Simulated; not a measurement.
System: EuNi2As2, space group I4/mmm.

It takes space group I4/mmm (No. 139, tetragonal). The conventional cell has a = 4.087 Å, b = 4.087 Å, c = 10.127 Å, α = 90.00°, β = 90.00°, γ = 90.00°. Eu has 10 As at 3.20 to 3.69 Å and 8 Ni at 3.25 Å nearest. Nearest to Ni lie 4 As at 2.35 Å and 4 Ni at 2.89 Å and 4 Eu at 3.25 Å. Nearest to As lie 4 Ni at 2.35 Å and 5 As at 2.74 to 3.71 Å and 5 Eu at 3.20 to 3.69 Å. Farther neighbours are not listed.

```xyz
5
Lattice="-2.0437 2.0437 5.0634 2.0437 -2.0437 5.0634 2.0437 2.0437 -5.0634" Properties=species:S:1:pos:R:3 pbc="T T T"
Eu    0.0000    0.0000    0.0000
Ni    0.0000    2.0437    2.5317
Ni    2.0437    0.0000    2.5317
As    0.0000    0.0000    6.4346
As    0.0000    0.0000    3.6922
```

Method: PBE with U = 6 eV on Eu f; plane-wave spin-polarised DFT, collinear, default PAW files, self-consistent single point. Run with cutoff 420 eV, 14×14×14 k-mesh, Fermi-Dirac occupations, smearing width 0.15 eV, search for lower states off, initial order ferro +++, supercell matrix ([1, 0, 0], [0, 1, 0], [0, 0, 1]), start orbitals atoms, starting moments 7 1 1 0 0 μB. The run is spin-polarised. Functional: PBE with U = 6 eV on Eu f. The cell is a computed entry of a database, at its computed volume; whether it is the phase that this substance takes at low temperature was not checked, so the results belong to this structure alone. The program's own search for lower states was off in the run that this rests on. The 4f shell is half filled, so it carries no orbital moment to first order.

**Question.** What does the calculation give for the site moment?

By Hund's rule a half-filled 4f shell holds seven parallel spins, so Eu carries about 7 μB. The site moments add up to 6.85 μB, near the cell's 7.04 μB; the rest lies between the atoms. Symmetry leaves 3 kinds of site among the 5 atoms, and equivalent atoms carry values of equal size. Of the site moment by atom, the largest in size is 6.89 μB, on Eu1.

Site moment by atom:

```
atom  site moment (μB)
 Eu1              6.89
 Ni2              0.00
 Ni3              0.00
 As4             -0.02
 As5             -0.02
```

Cost of the run (SCF, PBE+U, spin-polarised, EuNi2As2, 5 atoms, k-mesh 14×14×14, cutoff 420 eV): 1.7 min of wall time on 4 threads of Arm Neoverse V2, shared host.

[Logs and program files are shortened in this print: banners, set-up blocks, solver, clock and traceback lines can be left out without a mark of their own.]

[Logs are printed without paths, hosts, clocks, repeated set-up lines and the standing remarks that a program may print on its own settings, such as how far it seeks lower states.]

[Hosts, paths, dates, database ids (printed as entryN), source tags and the programs' standing remarks are cut or masked in the printed files.]

[Where a cell is said to come from a database of computed structures, the database is the Materials Project.]
